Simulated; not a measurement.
# CsSnBr3: what the settings do to the optical spectrum, part 2 of 2

Settings are changed, step by step, from a base run on CsSnBr3.

DFT, PBE, plane-wave PAW, default files, scalar-relativistic, independent-particle optical response without local fields.

So far, electronic dielectric constant ε∞, mean over x, y and z (by symmetry where fewer were run): step 2 (spectrum) 7.30.

## (6) Scissors of 1.6 eV

The input, input.yaml:

```yaml
crystal:
  lattice:
    - [5.83900561, 0.0, 0.0]
    - [0.0, 5.83900561, 0.0]
    - [0.0, 0.0, 5.83900561]
  atoms:
    - { symbol: Cs, position: [0.0, 0.0, 0.0] }
    - { symbol: Sn, position: [0.5, 0.5, 0.5] }
    - { symbol: Br, position: [0.0, 0.5, 0.5] }
    - { symbol: Br, position: [0.5, 0.5, 0.0] }
    - { symbol: Br, position: [0.5, 0.0, 0.5] }
kpoints:
  mp_grid: { grid: [4, 4, 4] }
scf:
  occupations: { method: fixed }
hamiltonian:
  xc: pbe
  pseudopotentials: { kind: paw }
output:
  optics:
    e_range: [0, 14]
    de: 0.05
    sigma: 0.1
    scissors: 1.6
    nscf_kmesh: { grid: [4, 4, 4] }
    bands: { spectra_wanted_up_to: 14 }
```

Started as:

```console
dft run input.yaml --threads 4 --pin off --max-ram 8192MiB --backend cpu --events-out ev --progress --plain --runs-dir out
```

Numbers of over 12 decimals in the logs are rounded to 6 here.

The program printed:

```text
[...]
Crystal: 5 atoms, lattice volume = 199.075 Å³
Basis set: ecut = 420 eV, 3887 PW (Γ)
Bands: 27, of which v1, the nominal top of the filled ones, is band 22 counted from 1 (21 counted from 0)
[...]
k-points: 10 of 64
[...]
SCF 1 converged in 9 iterations: F = -20050.675788 eV  dr2 = 2.88e-12
[...]
SCF converged after 9 iterations
Free energy (F): -20050.675788 eV
[...]
Fermi energy:    4.542357 eV
[...]
(head of the table of spectra)
# eps_inf(xx yy zz) = 5.031103 5.031103 5.031103
# eps_inf_bands = all
# eps_inf_summed_bands(xx yy zz) = 4.984411 4.984411 4.984411
# eps_inf_completed(xx yy zz) = 5.031103 5.031103 5.031103
# k_sum = mesh_cells
# eps2_relative_error = 0.0039
# eps_inf_relative_error = 0.0060
# f_sum_n_eff(xx yy zz) = 33.459903 33.459903 33.459903 of n_electrons = 44.000000
# f_sum_n_eff_momentum_only(xx yy zz) = 31.197351 31.197351 31.197351
# n_bands = 73
# n_bands_set_by = photon_energy
# valid_up_to_ev = 20.410803
# evaluated_top_ev = 44.550000
# all_electron_strengths = true
# band_completion = completed
# lanczos_steps = 7
# wanted_up_to_ev = 14.000000
# change_inside_cells = 0.0004 (estimated)
```

The job ended after 26 s (4 threads of Intel Xeon at 2.50GHz (Skylake/Cascade Lake), shared host; peak memory 1.1 GiB; 93 s of CPU time).

Read-outs, printed or worked out from the files:

```
electronic dielectric constant ε∞, mean over x, y and z (by symmetry where fewer were run)                                                          : 5.031
absorption onset, first axis (α over 10⁴ cm⁻¹, or the direct gap if that lies higher)                                                               : 2.097 eV
main peak of Im epsilon, first axis                                                                                                                 : 3.675 eV
photocurrent from vertical transitions in a film 500 nm thick on a perfect mirror (two passes), AM1.5G, no front reflection, all carriers collected : 12.39 mA/cm²
least direct gap on the mesh                                                                                                                        : 2.097 eV
bands summed                                                                                                                                        : 73
spectra valid up to                                                                                                                                 : 20.41 eV
electrons in the f-sum                                                                                                                              : 33.46
```

The Im ε has structure finer than the step of the table below, so its rows give means over 0.25 eV, whole bins alone (the curve runs from 0 to 14 eV). Peaks (eV: height): base run 2.050: 5.86, 4.300: 4.05, 7.200: 4.71, 9.650: 3.52, 13.600: 3.25; scissors of 1.6 eV 3.650: 5.86, 5.900: 4.05, 8.800: 4.71, 11.250: 3.52.

The runs together. The Im ε by photon energy; means over each step:

```
photon energy (eV)  base run  scissors of 1.6 eV
              0.25   0.00505                   0
              0.50     0.507                   0
              0.75      1.50                   0
              1.00      1.94                   0
              1.25      2.36                   0
              1.50      2.92                   0
              1.75      3.80              1.1e-4
              2.00      5.43               0.154
              2.25      5.50                1.20
              2.50      4.97                1.78
              2.75      4.66                2.19
              3.00      4.62                2.67
              3.25      4.78                3.38
              3.50      4.06                4.78
              3.75      2.80                5.71
              4.00      3.04                5.15
              4.25      3.80                4.77
              4.50      3.44                4.60
              4.75      2.70                4.74
              5.00      2.33                4.57
              5.25      2.23                3.13
              5.50      2.28                2.85
              5.75      2.17                3.48
              6.00      1.83                3.79
              6.25      1.94                2.93
              6.50      2.37                2.45
              6.75      2.54                2.24
              7.00      3.69                2.24
              7.25      4.49                2.29
              7.50      3.47                1.90
              7.75      2.81                1.86
              8.00      2.60                2.23
              8.25      2.64                2.43
              8.50      1.95                3.05
              8.75      1.81                4.48
              9.00      2.14                3.89
              9.25      2.45                3.07
              9.50      2.90                2.56
              9.75      3.27                2.74
             10.00      2.96                2.20
             10.25      2.49                1.79
             10.50      1.85                1.99
             10.75      1.70                2.34
             11.00      1.71                2.63
             11.25      2.12                3.31
             11.50      1.84                3.05
             11.75      1.67                2.72
             12.00      1.39                2.04
             12.25      1.12                1.77
             12.50      1.34                1.63
             12.75      1.45                1.99
             13.00      2.31                1.99
             13.25      2.46                1.72
             13.50      2.91                1.55
             13.75      2.60                1.16
```

ε∞ goes from 7.30 to 5.03, the least direct gap goes from 0.497 to 2.10 eV, the onset goes from 0.585 to 2.10 eV and the main peak goes from 2.07 to 3.67 eV, at about the same cost.

## (7) Scissors of 2 eV

input.yaml, as its differences from that of step 6:

```diff
@@ -23,3 +23,3 @@
     sigma: 0.1
-    scissors: 1.6
+    scissors: 2.0
     nscf_kmesh: { grid: [4, 4, 4] }
```

The program printed:

```text
[...]
Crystal: 5 atoms, lattice volume = 199.075 Å³
Basis set: ecut = 420 eV, 3887 PW (Γ)
Bands: 27, of which v1, the nominal top of the filled ones, is band 22 counted from 1 (21 counted from 0)
[...]
k-points: 10 of 64
[...]
SCF 1 converged in 9 iterations: F = -20050.675788 eV  dr2 = 2.88e-12
[...]
SCF converged after 9 iterations
Free energy (F): -20050.675788 eV
[...]
Fermi energy:    4.542357 eV
[...]
(head of the table of spectra)
# eps_inf(xx yy zz) = 4.745455 4.745455 4.745455
# eps_inf_bands = all
# eps_inf_summed_bands(xx yy zz) = 4.686686 4.686686 4.686686
# eps_inf_completed(xx yy zz) = 4.745455 4.745455 4.745455
# k_sum = mesh_cells
# eps2_relative_error = 0.0041
# eps_inf_relative_error = 0.0059
# f_sum_n_eff(xx yy zz) = 32.340433 32.340433 32.340433 of n_electrons = 44.000000
# f_sum_n_eff_momentum_only(xx yy zz) = 30.247269 30.247269 30.247269
# n_bands = 66
# n_bands_set_by = photon_energy
# valid_up_to_ev = 18.963124
# evaluated_top_ev = 42.500000
# all_electron_strengths = true
# band_completion = completed
# lanczos_steps = 8
# wanted_up_to_ev = 14.000000
# change_inside_cells = 0.0007 (estimated)
```

Run time: 25 s. Hardware: 4 threads; peak memory 1.1 GiB.

This step gave:

| Item | Value |
| --- | --- |
| electronic dielectric constant ε∞, mean over x, y and z (by symmetry where fewer were run) | 4.745 |
| absorption onset, first axis (α over 10⁴ cm⁻¹, or the direct gap if that lies higher) | 2.497 eV |
| main peak of Im epsilon, first axis | 4.075 eV |
| photocurrent from vertical transitions in a film 500 nm thick on a perfect mirror (two passes), AM1.5G, no front reflection, all carriers collected | 6.189 mA/cm² |
| least direct gap on the mesh | 2.497 eV |
| bands summed | 66 |
| spectra valid up to | 18.96 eV |
| program's estimate of the k-sum error in Im epsilon | 0.41 % |
| electrons in the f-sum | 32.34 |

The Im ε has structure finer than the step of the table below, so its rows give means over 0.5 eV, whole bins alone (the curve runs from 0 to 14 eV). Peaks (eV: height): base run 2.05: 5.86, 4.30: 4.05, 7.20: 4.71, 9.65: 3.52, 13.60: 3.25; scissors of 2 eV 4.05: 5.86, 6.30: 4.05, 9.20: 4.71, 11.65: 3.52.

The runs together. The Im ε by photon energy; means over each step:

```
photon energy (eV)  base run  scissors of 2 eV
               0.5     0.597                 0
               1.0      1.94                 0
               1.5      2.95                 0
               2.0      5.16            8.8e-6
               2.5      5.00             0.596
               3.0      4.66              1.94
               3.5      3.96              2.95
               4.0      3.10              5.16
               4.5      3.42              5.00
               5.0      2.36              4.66
               5.5      2.27              3.96
               6.0      1.89              3.10
               6.5      2.30              3.42
               7.0      3.67              2.36
               7.5      3.57              2.27
               8.0      2.65              1.89
               8.5      2.04              2.30
               9.0      2.13              3.67
               9.5      2.93              3.57
              10.0      2.92              2.65
              10.5      1.95              2.04
              11.0      1.78              2.13
              11.5      1.88              2.93
              12.0      1.38              2.92
              12.5      1.30              1.95
              13.0      2.18              1.78
              13.5      2.77              1.88
```

ε∞ goes from 7.30 to 4.75, the least direct gap goes from 0.497 to 2.50 eV, the onset goes from 0.585 to 2.50 eV and the main peak goes from 2.07 to 4.07 eV, at about the same cost.

## (8) Cost and result

Times are for 4 threads of Intel Xeon at 2.50GHz (Skylake/Cascade Lake), shared host. Results by setting:

```
no.                 run  least direct gap on the mesh (eV)  absorption onset, first axis (α over 10⁴ cm⁻¹, or the direct gap if that lies higher) (eV)  electronic dielectric constant ε∞, mean over x, y and z (by symmetry where fewer were run)  main peak of Im epsilon, first axis (eV)  time  memory (GiB)
  1            spectrum                             0.4967                                                                                      0.5849                                                                                       7.297                                     2.075  28 s           1.1
  2  scissors of 0.4 eV                             0.8967                                                                                      0.9248                                                                                       6.415                                     2.475  27 s           1.1
  3  scissors of 0.8 eV                              1.297                                                                                       1.297                                                                                       5.823                                     2.875  29 s           1.1
  4  scissors of 1.2 eV                              1.697                                                                                       1.697                                                                                       5.381                                     3.275  26 s           1.2
  5  scissors of 1.6 eV                              2.097                                                                                       2.097                                                                                       5.031                                     3.675  26 s           1.1
  6    scissors of 2 eV                              2.497                                                                                       2.497                                                                                       4.745                                     4.075  25 s           1.1
```

## (9) Outcome

| Quantity | Value |
| --- | --- |
| electronic dielectric constant ε∞, mean over x, y and z (by symmetry where fewer were run) (independent particles) | 7.30 |
| absorption onset, first axis (α over 10⁴ cm⁻¹, or the direct gap if that lies higher) | 0.585 eV |
| main peak of Im epsilon, first axis | 2.07 eV |
| photocurrent from vertical transitions in a film 500 nm thick on a perfect mirror (two passes), AM1.5G, no front reflection, all carriers collected | 62.9 mA/cm² |

ε∞ moves most in “scissors of 2 eV” (-35 %), “scissors of 1.6 eV” (-31 %) and “scissors of 1.2 eV” (-26 %). The absorption coefficient passes 10⁴ cm⁻¹ at 0.58 eV, in the infrared, so it absorbs across the visible. Across the runs of step 8 the least direct gap on the mesh runs from 0.497 eV (spectrum) to 2.50 eV (scissors of 2 eV). Excitons and phonon-assisted transitions are missing, and so are local fields; PBE gaps are as a rule too small, which pulls the onset down and ε∞ up. In the base run ε includes the program's bounded estimate of what the bands above those summed add. Spin-orbit coupling is left out although heavy atoms are present.

[Logs are printed without paths, hosts, clocks, repeated set-up lines and the standing remarks that a program may print on its own settings, such as how far it seeks lower states.]

[Hosts, paths, dates, database ids (printed as entryN), source tags and the programs' standing remarks are cut or masked in the printed files.]
